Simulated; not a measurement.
# Bi2Te2PbS2 (R-3m): the gap up the ladder of methods, part 2 of 2

Wanted: a ladder of band gaps for Bi2Te2PbS2 (R-3m), from density functionals to G0W0.

Density functionals, hybrids and G0W0, plane waves, PAW. Known limits of the many-body steps: finite bands, screening cutoff and k mesh; no spin-orbit coupling in G0W0; large ε∞ on the G0W0 mesh.

So far. Step 5 (HSE06 on the 4×4×4 mesh): Over mesh and listed points the gap is 0.732 eV, direct, at k = (0.500, 0.500, 0.500). HSE06 against PBE: 0.732 − 0.335 = +0.397 eV. The runs also differ in mesh (6×6×6 and 4×4×4), so how much of this comes from the functional alone is not known. Step 6 (G0W0@PBE, 4×4×4 mesh, 1265 empty bands, screening to …): Over 9 of 13 irreducible mesh points the G0W0 gap is 0.635 eV, direct, at k = (-0.500, -0.500, -0.500). The PBE gap of this run on the mesh is 0.336 eV.

In doubt: masses and optical values from hybrid runs of this build are listed as unsure (step 7), which bears on the screening that GW takes from such a start.

### 7. G0W0@HSE06, 4×4×4 mesh, 1265 empty bands, screening to 190 eV

This step: G0W0 on HSE06, plane waves, PAW.

input.yaml reads:

```yaml
crystal:
  lattice:
    - [2.13505, 1.2326716922, 13.4709566667]
    - [-2.13505, 1.2326716922, 13.4709566667]
    - [0.0, -2.4653433845, 13.4709566667]
  atoms:
    - { symbol: Bi, position: [0.58139, 0.58139, 0.58139] }
    - { symbol: Bi, position: [0.41861, 0.41861, 0.41861] }
    - { symbol: Te, position: [0.87066, 0.87066, 0.87066] }
    - { symbol: Te, position: [0.12934, 0.12934, 0.12934] }
    - { symbol: Pb, position: [0.0, 0.0, 0.0] }
    - { symbol: S, position: [0.29134, 0.29134, 0.29134] }
    - { symbol: S, position: [0.70866, 0.70866, 0.70866] }
kpoints:
  mp_grid: { grid: [4, 4, 4] }
hamiltonian:
  xc: hse06
scf:
  occupations: { method: fixed }
gw:
  n_empty_bands: 1265
  ecut_chi: 190.0
  qp_bands: [v2, c2]
  qp_kpoints: band_edges
  screening: { model: contour_deformation }
```

Command:

```sh
$ dft run input.yaml --threads 3 --pin off --max-ram 64512MiB --backend cuda --events-out ev --progress --plain --runs-dir out --devices 1 --max-vram 24GiB  # rebuilt from the run's record
```

Numbers of over 12 decimals in the logs are rounded to 6 here.

Output:

```text
GPUs: using 1 of 1 available (devices: 1).
[...]
GPU FFT provider: cuFFT
GPU libraries: cuBLAS 13.8.2, cuFFT 12.4.0, cuSOLVER 12.3.4
Crystal: 7 atoms, lattice volume = 212.718 Å³
Basis set: ecut = 420 eV, 4143 PW (Γ)
Bands: 53, of which v1, the nominal top of the filled ones, is band 44 counted from 1 (43 counted from 0)
Symmetry: 12 space group operations
[...]
k-points: 13 of 64
[...]
1    45      9.8203    -9.7208    -3.3692   -12.8855  0.7865     9.6163     9.6158  root
     1    46     10.1768    -9.4258    -3.4694   -12.6903  0.7830     9.9725     9.9719  root
[...]
12    43      7.1076   -15.7619     1.0171   -14.4800  0.7680     6.8420     6.8427  root
    12    44      8.0921   -15.4367     0.0466   -15.0740  0.7821     7.7762     7.7760  root
    12    45      8.8240    -9.0306    -3.1179   -11.9215  0.8009     8.5970     8.5968  root
    12    46      9.8786    -9.3381    -3.3919   -12.5681  0.7884     9.7169     9.7166  root
[key lines of the parts left out:]
Free energy (F): -52486.937493 eV
Fermi energy:    8.092093 eV
```

Elapsed: 6.9 min, on 1 × NVIDIA H100 80GB HBM3 (shared by 3 runs) with 3 threads of AMD EPYC 7R13 (Zen 3), shared host; peak memory 6.9 GiB; 10 min of CPU time.

This step gave:

```
bands summed                                    : 1309
RPA ε∞ on this mesh (eigenvalues)               : 13.61, 14.43, 14.43
plane waves in the screening matrix             : 1273
G0W0 gap over the corrected points              : 0.8208 eV
k of the valence top                            : -0.5, -0.5, -0.5
k of the conduction bottom                      : -0.5, -0.5, -0.5
starting gap on the mesh                        : 0.7319 eV
Z at the valence top                            : 0.7821
Z at the conduction bottom                      : 0.8009
least direct G0W0 gap over the corrected points : 0.8208 eV
```

Over 8 of 13 irreducible mesh points the G0W0 gap is 0.821 eV, direct, at k = (-0.500, -0.500, -0.500). The HSE06 gap of this run on the mesh is 0.732 eV. The two states that bound the G0W0 gap lie that far apart at the start, so the correction of the gap is 0.821 − 0.732 = +0.089 eV. G0W0@HSE06 against G0W0@PBE with 1309 bands: 0.821 − 0.635 = +0.186 eV, with the same mesh, files and cutoffs, and both edges at the same k points.

### 8. Gap and time by level

Each gap is the least one over the points named; times are wall times on shared hosts, not benchmarks. A G0W0 time includes the run's own self-consistent start. Runs with listed points see these and the mesh alone, so an edge that moves elsewhere is missed. Rows marked * are further runs, not shown as steps, whose inputs differ from the G0W0 step on the same start in the columns given; solver thresholds can differ too. Rows marked ? have an edge level that the program doubts. Symmetry makes (0.500, 0.500, 0.500) and (-0.500, -0.500, -0.500) one point.

```csv
level,mesh,"files, cutoff","bands summed, screening",points,gap (eV),valence top,conduction bottom,least direct gap (eV),time
PBE,6×6×6,"soft_2 PAW, 420 eV",-,mesh and path,0.335,"(0.500, 0.500, 0.500)","(0.500, 0.500, 0.500)",0.335,4.6 s
PBE+SOC,6×6×6,"soft_2 PAW, 420 eV",-,mesh and listed points,0.331,"(0.500, 0.500, 0.500)","(0.500, 0.500, 0.500)",0.331,19 s
r2SCAN,6×6×6,"soft_2 PAW, 500 eV",-,mesh and listed points,0.577,"(0.500, 0.500, 0.500)","(0.500, 0.500, 0.500)",0.577,12 s
HSE06,4×4×4,"soft_2 PAW, 420 eV",-,mesh and listed points,0.732,"(0.500, 0.500, 0.500)","(0.500, 0.500, 0.500)",0.732,76 s
G0W0@PBE*,4×4×4,"soft_2 PAW, 420 eV","251, 57 eV",9 of 13 irreducible mesh points,0.485,"(-0.500, -0.500, -0.500)","(-0.500, -0.500, -0.500)",0.485,50 s
G0W0@PBE*?,4×4×4,"soft_2 PAW, 420 eV","631, 114 eV",9 of 13 irreducible mesh points,0.584,"(-0.500, -0.500, -0.500)","(-0.500, -0.500, -0.500)",0.584,75 s
G0W0@PBE,4×4×4,"soft_2 PAW, 420 eV","1309, 190 eV",9 of 13 irreducible mesh points,0.635,"(-0.500, -0.500, -0.500)","(-0.500, -0.500, -0.500)",0.635,3.5 min
G0W0@HSE06,4×4×4,"soft_2 PAW, 420 eV","1309, 190 eV",8 of 13 irreducible mesh points,0.821,"(-0.500, -0.500, -0.500)","(-0.500, -0.500, -0.500)",0.821,6.9 min
```

### 9. Outcome

```yaml
pbe_over_mesh_and_path: 0.335 eV
pbe_soc_over_mesh_and_listed_points: 0.331 eV
r2scan_over_mesh_and_listed_points: 0.577 eV
hse06_over_mesh_and_listed_points: 0.732 eV
g0w0_pbe_1309_bands_4x4x4_over_9_of_13_irreducible_mesh_points: 0.635 eV
g0w0_hse06_over_8_of_13_irreducible_mesh_points: 0.821 eV
known_limits: finite bands, screening cutoff and k mesh; no spin-orbit coupling in G0W0; large ε∞ on the G0W0 mesh
```

What this shows: The rows run from 0.331 eV (PBE+SOC) to 0.821 eV (G0W0@HSE06). They differ in mesh, plane-wave cutoff, bands and screening cutoff of G0W0 and the points over which the gap was sought as well as in level, so only pairs that share these are like for like. PBE+SOC against PBE: 0.331 − 0.335 = −0.004 eV, with the same mesh, set of files (read in its fully relativistic form for the spin-orbit run) and cutoff, and both edges at the same k points. The spin-orbit run sees mesh and listed points alone, so its gap is an upper bound: the coupling can move an edge off these points, and the change over the zone, its sign included where it is small, is not known. G0W0@HSE06 against G0W0@PBE with 1309 bands: 0.821 − 0.635 = +0.186 eV, with the same mesh, files and cutoffs, and both edges at the same k points. G0W0@PBE (1309 bands, 4×4×4) moves the gap of its own start on the mesh by 0.635 − 0.336 = +0.299 eV, between the same two levels. Both edges that PBE shows over mesh and path lie at k points where levels were corrected. Levels at other points were not corrected, so a lower G0W0 gap elsewhere in the zone is not ruled out. G0W0@HSE06 moves the gap of its own start on the mesh by 0.821 − 0.732 = +0.089 eV, between the same two levels. Both edges that HSE06 shows over mesh and listed points lie at k points where levels were corrected. Levels at other points were not corrected, so a lower G0W0 gap elsewhere in the zone is not ruled out. What spin-orbit coupling does to the G0W0 levels was not computed, so no sum with the G0W0 gap is formed. For G0W0@PBE: from 251 bands and 57 eV to 1309 bands and 190 eV the gap moves by 0.635 − 0.485 = +0.150 eV (rung by rung 0.485, 0.584, 0.635 eV); bands and screening cutoff rise together, so their parts are not told apart. An edge row is in doubt in the run with 631 bands, so no limit is drawn and it is not known. The other G0W0 rows are shown at one basis each (1309 bands), so their distance from the limit is not known here. The G0W0 runs are scalar-relativistic. The largest eigenvalue of the RPA ε∞ is large: 30 in G0W0@PBE (4×4×4, 1309 bands), 30 in G0W0@PBE (4×4×4, 251 bands) and 30 in G0W0@PBE (4×4×4, 631 bands). A perturbation-theory run of this series on PBE, not shown as a step (6×6×6 (response on 1728 points) mesh, soft_2 PAW), gives 16.5 and 21.6 (stated error 0.2), so a mesh with so large a value overstates the long-range screening, which bears on the G0W0 gap by an amount not known here. No pair of G0W0 runs that differ in the mesh alone is shown (4×4×4 is a supercell whose nearest images lie 17 Å apart), so the error from the mesh is not known here. G0W0 is shown with one set of atomic data (soft_2 PAW), so the error from the files is not known here. Failed or unusable runs of this series, left out of the table: G0W0@PBE (4×4×4 mesh, hard PAW files, 640 eV, 1875 empty bands) reached its time limit after 4.5 min.

[Paths, hosts, dates, memory and timing lines, banners, echoed tables and standing remarks are left out of the program output.]

[Logs are printed without paths, hosts, clocks, repeated set-up lines and the standing remarks that a program may print on its own settings, such as how far it seeks lower states.]

[Runs of the session that timed out or met a known fault of the program may be left out.]

[Cells called generated may have been cut or substituted from an entry of the Crystallography Open Database or the Materials Project.]

[Hosts, paths, dates, database ids (printed as entryN), source tags and the programs' standing remarks are cut or masked in the printed files.]

[Where an RPA ε∞ is given, it is that of the G0W0 mesh and is not shown converged in it. Names of k-points follow the symmetry that the program found, which can be lower than the space group named. Band edges on a path are those of the sampled points; other points can move an edge, and change direct to indirect where valleys lie close.]

[Hybrid gaps are those of their k-mesh and are not shown converged in it.]
